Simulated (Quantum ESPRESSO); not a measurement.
# The valence band of MnSb as photoemission sees it, part 19 of 19

What would valence photoemission of MnSb look like, and what sets its shape?

Quantum ESPRESSO 7.5; DFT, PBE, plane waves, ultrasoft GBRV pseudopotentials, scalar-relativistic (the session's first sound run).

So far. Step 15 (With LDA: bands): Of the bands kept, 5 cross the Fermi level on this path, both spins counted. Step 19 (Other settings: self-consistent run: ecutrho = 480.0): Against step 2 (now other density grid), the free energy moves by -0.2 meV an atom and the pressure goes from -2.92 to -2.79 GPa. The total energy is settled to 1 meV an atom between these two settings.

The database entry behind the starting cell differs from later determinations by our own check (a about 0.5 % long), so it need not match the best structure at ambient conditions.

### 21. Projected DOS and spectra: ecutrho = 480.0

Level of this step: DFT, PBE, plane waves, ultrasoft GBRV pseudopotentials, scalar-relativistic; changed: ecutrho = 480.0 (Quantum ESPRESSO).

projwfc.x splits the states by atom and shell, which the spectra need, since each shell has its own cross section.

Contents of projwfc.in:

```
&projwfc
  prefix = 'pes'
  outdir = './tmp'
  filpdos = 'pes'
  ngauss = 0
  degauss = 0.00735
  DeltaE = 0.05
  Emin = -23.85
  Emax = 24.15
/
```

The run is started by

```bash
OMP_NUM_THREADS=1 mpirun -n 4 projwfc.x -nk 4 -in projwfc.in > projwfc.out
```

The log of the run:

```text
[banner, memory and clock lines left out]
Program PROJWFC v.7.5 starts

          URL

     ./tmp/pes.save/

     IMPORTANT: XC functional enforced from input :
     Exchange-correlation= PBE
                           (   1   4   3   4   0   0   0)
     Any further DFT definition will be discarded
     Please, verify this is what you really want

     G-vector sticks info

     Check: negative core charge=   -0.000012

     negative rho (up, down):  0.000E+00 5.167E-05

     Gaussian broadening (read from input): ngauss,degauss=   0    0.007350

     Calling projwave ....

  Problem Sizes
  natomwfc =           44
  nbnd     =           44
  nkstot   =          444
  npwx     =         2512
  nkb      =           72

     Atomic states used for projection
     (read from pseudopotential files):

     state #   1: atom   1 (Sb ), wfc  1 (l=2 m= 1)
     state #   2: atom   1 (Sb ), wfc  1 (l=2 m= 2)
     state #   3: atom   1 (Sb ), wfc  1 (l=2 m= 3)
     state #   4: atom   1 (Sb ), wfc  1 (l=2 m= 4)
     state #   5: atom   1 (Sb ), wfc  1 (l=2 m= 5)
     state #   6: atom   1 (Sb ), wfc  2 (l=0 m= 1)
     state #   7: atom   1 (Sb ), wfc  3 (l=1 m= 1)
     state #   8: atom   1 (Sb ), wfc  3 (l=1 m= 2)
     state #   9: atom   1 (Sb ), wfc  3 (l=1 m= 3)
     state #  10: atom   2 (Sb ), wfc  1 (l=2 m= 1)
     state #  11: atom   2 (Sb ), wfc  1 (l=2 m= 2)
     state #  12: atom   2 (Sb ), wfc  1 (l=2 m= 3)
     state #  13: atom   2 (Sb ), wfc  1 (l=2 m= 4)
     state #  14: atom   2 (Sb ), wfc  1 (l=2 m= 5)
     state #  15: atom   2 (Sb ), wfc  2 (l=0 m= 1)
     state #  16: atom   2 (Sb ), wfc  3 (l=1 m= 1)
     state #  17: atom   2 (Sb ), wfc  3 (l=1 m= 2)
     state #  18: atom   2 (Sb ), wfc  3 (l=1 m= 3)
     state #  19: atom   3 (Mn ), wfc  1 (l=0 m= 1)
     state #  20: atom   3 (Mn ), wfc  2 (l=1 m= 1)
     state #  21: atom   3 (Mn ), wfc  2 (l=1 m= 2)
     state #  22: atom   3 (Mn ), wfc  2 (l=1 m= 3)
     state #  23: atom   3 (Mn ), wfc  3 (l=0 m= 1)
     state #  24: atom   3 (Mn ), wfc  4 (l=2 m= 1)
     state #  25: atom   3 (Mn ), wfc  4 (l=2 m= 2)
     state #  26: atom   3 (Mn ), wfc  4 (l=2 m= 3)
     state #  27: atom   3 (Mn ), wfc  4 (l=2 m= 4)
     state #  28: atom   3 (Mn ), wfc  4 (l=2 m= 5)
     state #  29: atom   3 (Mn ), wfc  5 (l=1 m= 1)
     state #  30: atom   3 (Mn ), wfc  5 (l=1 m= 2)
     state #  31: atom   3 (Mn ), wfc  5 (l=1 m= 3)
     state #  32: atom   4 (Mn ), wfc  1 (l=0 m= 1)
     state #  33: atom   4 (Mn ), wfc  2 (l=1 m= 1)
     state #  34: atom   4 (Mn ), wfc  2 (l=1 m= 2)
     state #  35: atom   4 (Mn ), wfc  2 (l=1 m= 3)
     state #  36: atom   4 (Mn ), wfc  3 (l=0 m= 1)
     state #  37: atom   4 (Mn ), wfc  4 (l=2 m= 1)
     state #  38: atom   4 (Mn ), wfc  4 (l=2 m= 2)
     state #  39: atom   4 (Mn ), wfc  4 (l=2 m= 3)
     state #  40: atom   4 (Mn ), wfc  4 (l=2 m= 4)
     state #  41: atom   4 (Mn ), wfc  4 (l=2 m= 5)
     state #  42: atom   4 (Mn ), wfc  5 (l=1 m= 1)
     state #  43: atom   4 (Mn ), wfc  5 (l=1 m= 2)
     state #  44: atom   4 (Mn ), wfc  5 (l=1 m= 3)

 k =   0.0000000000  0.0000000000  0.0000000000
==== e(   1) =   -69.03960 eV ====
     psi = 0.498*[#  19]+0.498*[#  32]+0.001*[#  23]+0.001*[#  36]
    |psi|^2 = 1.000
==== e(   2) =   -69.03280 eV ====
     psi = 0.491*[#  19]+0.491*[#  32]+0.006*[#   7]+0.006*[#  16]+0.003*[#  23]
          +0.003*[#  36]
    |psi|^2 = 1.000
==== e(   3) =   -37.87154 eV ====
     psi = 0.249*[#  21]+0.249*[#  22]+0.249*[#  34]+0.249*[#  35]
    |psi|^2 = 1.000
==== e(   4) =   -37.87154 eV ====
     psi = 0.249*[#  21]+0.249*[#  22]+0.249*[#  34]+0.249*[#  35]
    |psi|^2 = 1.000
==== e(   5) =   -37.86408 eV ====
     psi = 0.250*[#  21]+0.250*[#  22]+0.250*[#  34]+0.250*[#  35]
    |psi|^2 = 1.000
==== e(   6) =   -37.86408 eV ====
     psi = 0.250*[#  21]+0.250*[#  22]+0.250*[#  34]+0.250*[#  35]
    |psi|^2 = 1.000
==== e(   7) =   -37.64818 eV ====
     psi = 0.497*[#  20]+0.497*[#  33]+0.003*[#  29]+0.003*[#  42]
    |psi|^2 = 1.000
==== e(   8) =   -37.56878 eV ====
     psi = 0.494*[#  20]+0.494*[#  33]+0.005*[#  29]+0.005*[#  42]
    |psi|^2 = 1.000
==== e(   9) =   -16.73255 eV ====
     psi = 0.250*[#   2]+0.250*[#   3]+0.250*[#  11]+0.250*[#  12]
    |psi|^2 = 1.000
==== e(  10) =   -16.73255 eV ====
     psi = 0.250*[#   2]+0.250*[#   3]+0.250*[#  11]+0.250*[#  12]
    |psi|^2 = 1.000
==== e(  11) =   -16.71245 eV ====
     psi = 0.499*[#   1]+0.499*[#  10]+0.001*[#  29]+0.001*[#  42]
    |psi|^2 = 1.000
==== e(  12) =   -16.71069 eV ====
     psi = 0.500*[#   1]+0.500*[#  10]
    |psi|^2 = 1.000
==== e(  13) =   -16.71013 eV ====
     psi = 0.250*[#   2]+0.250*[#   3]+0.250*[#  11]+0.250*[#  12]
    |psi|^2 = 1.000
==== e(  14) =   -16.71013 eV ====
     psi = 0.250*[#   2]+0.250*[#   3]+0.250*[#  11]+0.250*[#  12]
    |psi|^2 = 1.000
==== e(  15) =   -16.69922 eV ====
     psi = 0.250*[#   4]+0.250*[#   5]+0.250*[#  13]+0.250*[#  14]
    |psi|^2 = 1.000
==== e(  16) =   -16.69922 eV ====
     psi = 0.250*[#   4]+0.250*[#   5]+0.250*[#  13]+0.250*[#  14]
    |psi|^2 = 1.000
[...]
psi = 0.249*[#   4]+0.249*[#   5]+0.249*[#  13]+0.249*[#  14]
[...]
psi = 0.249*[#   4]+0.249*[#   5]+0.249*[#  13]+0.249*[#  14]
[...]
psi = 0.251*[#   6]+0.251*[#  15]+0.245*[#  23]+0.245*[#  36]+0.002*[#  19]
          +0.002*[#  32]
[...]
psi = 0.304*[#   6]+0.304*[#  15]+0.193*[#  29]+0.193*[#  42]+0.002*[#  20]
          +0.002*[#  33]
[...]
psi = 0.303*[#   7]+0.303*[#  16]+0.121*[#  23]+0.121*[#  36]+0.074*[#  24]
          +0.074*[#  37]+0.002*[#  19]+0.002*[#  32]
[...]
psi = 0.127*[#  27]+0.127*[#  28]+0.127*[#  40]+0.127*[#  41]+0.067*[#   8]
          +0.067*[#   9]+0.067*[#  17]+0.067*[#  18]+0.055*[#  25]+0.055*[#  26]
          +0.055*[#  38]+0.055*[#  39]
[...]
psi = 0.127*[#  27]+0.127*[#  28]+0.127*[#  40]+0.127*[#  41]+0.067*[#   8]
          +0.067*[#   9]+0.067*[#  17]+0.067*[#  18]+0.055*[#  25]+0.055*[#  26]
          +0.055*[#  38]+0.055*[#  39]
[...]
psi = 0.482*[#  24]+0.482*[#  37]+0.008*[#  23]+0.008*[#  36]+0.004*[#   6]
          +0.004*[#  15]
[...]
psi = 0.176*[#  25]+0.176*[#  26]+0.176*[#  38]+0.176*[#  39]+0.070*[#  27]
          +0.070*[#  28]+0.070*[#  40]+0.070*[#  41]
[...]
psi = 0.176*[#  25]+0.176*[#  26]+0.176*[#  38]+0.176*[#  39]+0.070*[#  27]
          +0.070*[#  28]+0.070*[#  40]+0.070*[#  41]
[...]
psi = 0.426*[#  24]+0.426*[#  37]+0.053*[#   7]+0.053*[#  16]+0.021*[#  23]
[...]
+0.001*[#  43]+0.001*[#  44]
[...]
+0.003*[#  38]+0.003*[#  39]
[...]
+0.004*[#  44]
[...]
+0.004*[#  44]
[...]
+0.007*[#  41]
[...]
+0.007*[#  41]
[...]
+0.003*[#  44]
[...]
+0.003*[#  44]
[...]
k =   0.0000000000  0.0000000000  0.2153979239
[...]
psi = 0.499*[#   1]+0.499*[#  10]
[...]
psi = 0.500*[#   1]+0.500*[#  10]
[...]
+0.002*[#  24]+0.002*[#  37]+0.001*[#  20]+0.001*[#  33]
[...]
k =   0.0000000000  0.0000000000  0.2871972318
[...]
psi = 0.499*[#  20]+0.499*[#  33]
[...]
psi = 0.499*[#   1]+0.499*[#  10]
[...]
psi = 0.499*[#   1]+0.499*[#  10]
[...]
k =   0.0000000000  0.0000000000 -0.3589965398
[...]
psi = 0.499*[#  20]+0.499*[#  33]
[...]
psi = 0.499*[#  20]+0.499*[#  33]
[...]
psi = 0.499*[#   1]+0.499*[#  10]
[...]
psi = 0.499*[#   1]+0.499*[#  10]
[...]
k =   0.0000000000  0.0641500299  0.0000000000
[...]
+0.050*[#  38]+0.050*[#  39]+0.005*[#  29]+0.005*[#  42]
[...]
+0.003*[#  30]+0.003*[#  31]+0.003*[#  43]+0.003*[#  44]
[...]
k =   0.0000000000  0.0641500299  0.0717993080
[...]
+0.002*[#  19]+0.002*[#  32]+0.002*[#   7]+0.002*[#  16]
[...]
+0.050*[#  38]+0.050*[#  39]+0.005*[#  29]+0.005*[#  42]
[...]
+0.002*[#  25]+0.002*[#  26]+0.002*[#  38]+0.002*[#  39]
[...]
+0.014*[#  24]+0.014*[#  37]+0.008*[#  29]+0.008*[#  42]
[...]
k =   0.0000000000  0.0641500299  0.1435986159
[...]
+0.005*[#  43]+0.005*[#  44]+0.003*[#  19]+0.003*[#  32]
[...]
+0.001*[#  19]+0.001*[#  20]+0.001*[#  32]+0.001*[#  33]
[...]
+0.007*[#  17]+0.007*[#  18]+0.003*[#   7]+0.003*[#  16]
[...]
+0.001*[#  19]+0.001*[#  32]+0.001*[#  23]+0.001*[#  36]
[...]
+0.011*[#  29]+0.011*[#  42]+0.001*[#  24]+0.001*[#  37]
[...]
k =   0.0000000000  0.0641500299  0.2153979239
[...]
psi = 0.249*[#  21]+0.249*[#  22]+0.249*[#  34]+0.249*[#  35]
[...]
psi = 0.249*[#  21]+0.249*[#  22]+0.249*[#  34]+0.249*[#  35]
[...]
psi = 0.250*[#  21]+0.250*[#  22]+0.250*[#  34]+0.250*[#  35]
[...]
psi = 0.250*[#  21]+0.250*[#  22]+0.250*[#  34]+0.250*[#  35]
[...]
psi = 0.498*[#  20]+0.498*[#  33]
[...]
psi = 0.497*[#  20]+0.497*[#  33]+0.001*[#  29]+0.001*[#  42]
[...]
+0.004*[#  43]+0.004*[#  44]+0.003*[#  19]+0.003*[#  32]
[...]
+0.002*[#  43]+0.002*[#  44]
[...]
+0.002*[#  27]+0.002*[#  28]+0.002*[#  40]+0.002*[#  41]
[...]
+0.014*[#  38]+0.014*[#  39]+0.002*[#  24]+0.002*[#  37]
[...]
+0.003*[#  40]+0.003*[#  41]
[...]
+0.004*[#  40]+0.004*[#  41]
[...]
+0.051*[#  36]+0.014*[#   8]+0.014*[#   9]+0.014*[#  17]+0.
[... cut ...]
[#  41]+0.081*[#  24]
[...]
+0.001*[#  24]+0.001*[#  37]
[...]
+0.006*[#  23]+0.006*[#  36]+0.006*[#  24]+0.006*[#  37]
[...]
+0.002*[#   7]+0.002*[#  16]
[...]
+0.002*[#  24]+0.002*[#  37]
[...]
+0.001*[#  20]+0.001*[#  33]
[...]
k =   0.2777777778  0.5452752542  0.2871972318
[...]
+0.002*[#   9]+0.002*[#  17]+0.002*[#  18]
[...]
psi = 0.249*[#  21]+0.249*[#  22]+0.249*[#  34]+0.249*[#  35]
[...]
psi = 0.249*[#  21]+0.249*[#  22]+0.249*[#  34]+0.249*[#  35]
[...]
psi = 0.249*[#  21]+0.249*[#  22]+0.249*[#  34]+0.249*[#  35]
[...]
psi = 0.498*[#  20]+0.498*[#  33]
[...]
psi = 0.498*[#  20]+0.498*[#  33]
[...]
+0.002*[#   5]+0.002*[#  13]+0.002*[#  14]
[...]
+0.005*[#  10]
[...]
+0.002*[#  29]+0.002*[#  36]+0.002*[#  42]
[...]
+0.002*[#  42]+0.002*[#  23]+0.002*[#  36]
[...]
+0.003*[#  41]+0.003*[#  19]+0.003*[#  32]
[...]
+0.006*[#  40]+0.006*[#  41]+0.003*[#   6]+0.003*[#  15]
[...]
+0.001*[#  32]
[...]
+0.001*[#  33]
[...]
+0.002*[#  29]+0.002*[#  42]+0.001*[#   6]+0.001*[#  15]
[...]
+0.002*[#  43]+0.002*[#  44]
[...]
+0.005*[#  28]+0.005*[#  40]+0.005*[#  41]
[...]
+0.001*[#   9]+0.001*[#  17]+0.001*[#  18]
[...]
+0.008*[#  23]+0.008*[#  36]+0.003*[#  29]+0.003*[#  42]
[...]
+0.002*[#  16]
[...]
+0.003*[#  16]
[...]
psi = 0.101*[#   7]+0.101*[#  16]+0.099*[#  25]+0.099*[#  26]+0.099*[#  38]
[...]
+0.005*[#  23]+0.005*[#  36]+0.004*[#  24]+0.004*[#  37]
    |psi|^2 = 0.972
==== e(  36) =    16.00695 eV ====
     psi = 0.136*[#   7]+0.136*[#  16]+0.085*[#  25]+0.085*[#  26]+0.085*[#  38]
[...]
+0.005*[#  23]+0.005*[#  36]+0.003*[#  24]+0.003*[#  37]
    |psi|^2 = 0.970
==== e(  37) =    18.06062 eV ====
     psi = 0.179*[#  23]+0.179*[#  36]+0.052*[#   6]+0.052*[#  15]+0.050*[#  30]
[...]
+0.003*[#  41]+0.002*[#  19]+0.002*[#  32]
    |psi|^2 = 0.902
==== e(  38) =    18.45358 eV ====
     psi = 0.141*[#  23]+0.141*[#  36]+0.070*[#  30]+0.070*[#  31]+0.070*[#  43]
[...]
+0.005*[#  38]+0.005*[#  39]+0.002*[#  19]+0.002*[#  32]
    |psi|^2 = 0.872
==== e(  39) =    18.82521 eV ====
     psi = 0.091*[#  30]+0.091*[#  31]+0.091*[#  43]+0.091*[#  44]+0.081*[#   6]
[...]
+0.001*[#  41]
    |psi|^2 = 0.841
==== e(  40) =    19.34810 eV ====
     psi = 0.122*[#  23]+0.122*[#  36]+0.071*[#   8]+0.071*[#   9]+0.071*[#  17]
[...]
+0.005*[#  40]+0.005*[#  41]+0.003*[#  25]+0.003*[#  26]+0.003*[#  38]
          +0.003*[#  39]
    |psi|^2 = 0.721
==== e(  41) =    20.18082 eV ====
     psi = 0.163*[#  29]+0.163*[#  42]+0.054*[#   8]+0.054*[#   9]+0.054*[#  17]
          +0.054*[#  18]+0.020*[#  24]+0.020*[#  37]+0.006*[#  30]+0.006*[#  31]
          +0.006*[#  43]+0.006*[#  44]+0.002*[#  23]+0.002*[#  36]+0.002*[#  27]
          +0.002*[#  28]+0.002*[#  40]+0.002*[#  41]+0.001*[#   7]+0.001*[#  16]
          +0.001*[#  25]+0.001*[#  26]+0.001*[#  38]+0.001*[#  39]
    |psi|^2 = 0.626
==== e(  42) =    20.67544 eV ====
     psi = 0.054*[#  23]+0.054*[#  36]+0.031*[#  29]+0.031*[#  42]+0.017*[#   8]
          +0.017*[#   9]+0.017*[#  17]+0.017*[#  18]+0.009*[#  30]+0.009*[#  31]
          +0.009*[#  43]+0.009*[#  44]+0.008*[#   6]+0.008*[#  15]+0.004*[#  27]
          +0.004*[#  28]+0.004*[#  40]+0.004*[#  41]+0.002*[#  24]+0.002*[#  37]
          +0.001*[#  19]+0.001*[#  25]+0.001*[#  26]+0.001*[#  32]+0.001*[#  38]
          +0.001*[#  39]
    |psi|^2 = 0.321
==== e(  43) =    21.16145 eV ====
     psi = 0.228*[#  29]+0.228*[#  42]+0.065*[#  23]+0
```

Wall time 5.5 s (4 MPI ranks of Arm Neoverse V2, shared host); 24 s of CPU time.

Numbers from this step:

```yaml
share_of_occupied_states_in_no_projected_shell: 0.0033 of the occupied states in the window
dos_at_the_fermi_level: 2.236 states/eV/cell
```

Maxima picked by a test of local sharpness, so broad peaks and shoulders can be missing; peaks within 0.45 eV of a curve's cut are left out. Valence peaks, by row, the first 40 of 41 rows:

```csv
photon energy (eV),binding energy (eV),height (% of the maximum within 13 eV),main shell,its share (%)
21.2,4.747,38.26,Sb 5p,85.22
21.2,4.347,40.31,Sb 5p,81.81
21.2,3.497,58.9,Sb 5p,60.31
21.2,2.997,80.35,Mn 3d,49.35
21.2,2.447,100,Mn 3d,62.19
21.2,2.047,85.15,Mn 3d,53.15
21.2,1.347,59.21,Sb 5p,62.87
21.2,0.2467,27.99,Sb 5p,51.91
100,28.85,135.7,Sb 4d,99.96
100,9.097,4.643,Mn 3d,50.11
100,2.997,64.01,Mn 3d,99.05
100,2.447,100,Mn 3d,99.43
100,2.047,72.9,Mn 3d,99.26
100,1.347,34.22,Mn 3d,98.55
100,0.2467,21.13,Mn 3d,98.37
150,9.097,5.194,Sb 5s,49.66
150,2.997,64.15,Mn 3d,98.58
150,2.447,100,Mn 3d,99.17
150,2.047,72.99,Mn 3d,98.87
150,1.347,34.4,Mn 3d,97.78
150,0.2467,21.19,Mn 3d,97.83
1487,28.85,2589,Sb 4d,99.99
1487,9.147,70.93,Sb 5s,89.52
1487,4.797,44.77,Sb 5p,65.48
1487,4.347,45.95,Sb 5p,64.38
1487,3.497,61.71,Sb 5p,51.64
1487,2.997,81.19,Mn 3d,47.55
1487,2.447,100,Mn 3d,60.55
1487,2.047,84.64,Mn 3d,52.06
1487,1.347,59.37,Sb 5p,56.25
1487,0.2467,31.89,Sb 5p,40.88
5415,28.85,740.7,Sb 4d,99.98
5415,9.147,100,Sb 5s,96.33
5415,4.797,40.58,Sb 5p,70.39
5415,4.347,40.21,Sb 5p,71.69
5415,3.597,40.93,Sb 5p,76.64
5415,2.947,43.49,Sb 5p,79.23
5415,2.347,43.15,Sb 5p,78.19
5415,2.097,42.08,Sb 5p,81.32
5415,1.347,38.91,Sb 5p,83.61
```

Spectra as before, but with a recipe of its own (widths, and in some runs the light), which changes peak heights and what is resolved: Gaussian 0.1 eV, Lorentzian 0.05 eV plus 0.03 times the binding energy, linear light, analyser at 0°, Fermi edge at 300 K; some photon energies differ too.

Side by side:

```csv
quantity,this run,base run,difference
DOS at the Fermi level (states/eV/cell),2.2358,2.2353,5.0e-4
```

### 22. What came out

```
least gap on the mesh and the path                           : under 0.05 eV or none
strongest listed peak within 13 eV of the zero, at 1486.7 eV : 2.4 eV binding, mostly Mn 3d
strongest listed peak within 13 eV of the zero, at 21.2 eV   : 2.4 eV binding, mostly Mn 3d
Mn 3d centre of the filled part                              : -2.48 eV (5.7 states an atom)
PBE                                                          : no clear gap, highest Al Kα peak within 13 eV at 2.4 eV (Mn 3d)
antiparallel start, ending at a net 0.0 μB                   : no clear gap, highest Al Kα peak within 13 eV at 2.4 eV (Mn 3d)
LDA                                                          : no clear gap, highest Al Kα peak within 13 eV at 2.2 eV (Mn 3d)
other settings #2                                            : no clear gap, highest Al Kα peak within 13 eV at 2.4 eV (Mn 3d)
```

**Reading.** MnSb is without a gap at the base level, and its valence spectrum changes with photon energy as the shells' cross sections do. At 21.2 eV the valence spectrum has its highest listed peak within 10.8 eV at 2.4 eV (Mn 3d). At 1486.7 eV the valence spectrum has its highest listed peaks within 13 eV at 2.4 eV (Mn 3d) and 9.2 eV (Sb 5s), and the deeper Sb 4d line at 28.8 eV is higher still (without the spin–orbit splitting that a measurement shows). The shell named is the one with most of the intensity, cross sections included, not always the one with most states there. In the main run, from 1486.7 eV towards hard X-rays the Sb 5s share grows by 14 points, as its cross section falls more slowly with photon energy than those of the shells it gains on. At 21.2 eV the area is led by Mn 3d (69 %), at 9251.7 eV by Sb 4d (70 %), a shell that the model's window at 21.2 eV leaves out. These are Kohn–Sham levels; self-energy shifts and satellites are missing. Semilocal functionals underbind filled localised shells, so the Sb 4d peak should lie deeper in a measurement, and spin–orbit coupling splits d and f lines of heavy atoms. Each run has its own recipe for the spectra (widths, photon energies, in some runs the light), so peak heights and places can differ between runs for that reason too. The state is magnetic, reached from one typed start.

[Logs are printed without paths, hosts, clocks, repeated set-up lines and the standing remarks that a program may print on its own settings, such as how far it seeks lower states.]

[Hosts, paths, dates, database ids (printed as entryN), source tags and the programs' standing remarks are cut or masked in the printed files.]

[Maps of the electrostatic potential energy from the unnamed code leave out the sawtooth potential of an applied field or a dipole correction, so their vacuum need not be flat; work functions include it.]

[Peak lists hold at most the 14 tallest peaks of each spectrum; further lines can be left out.]
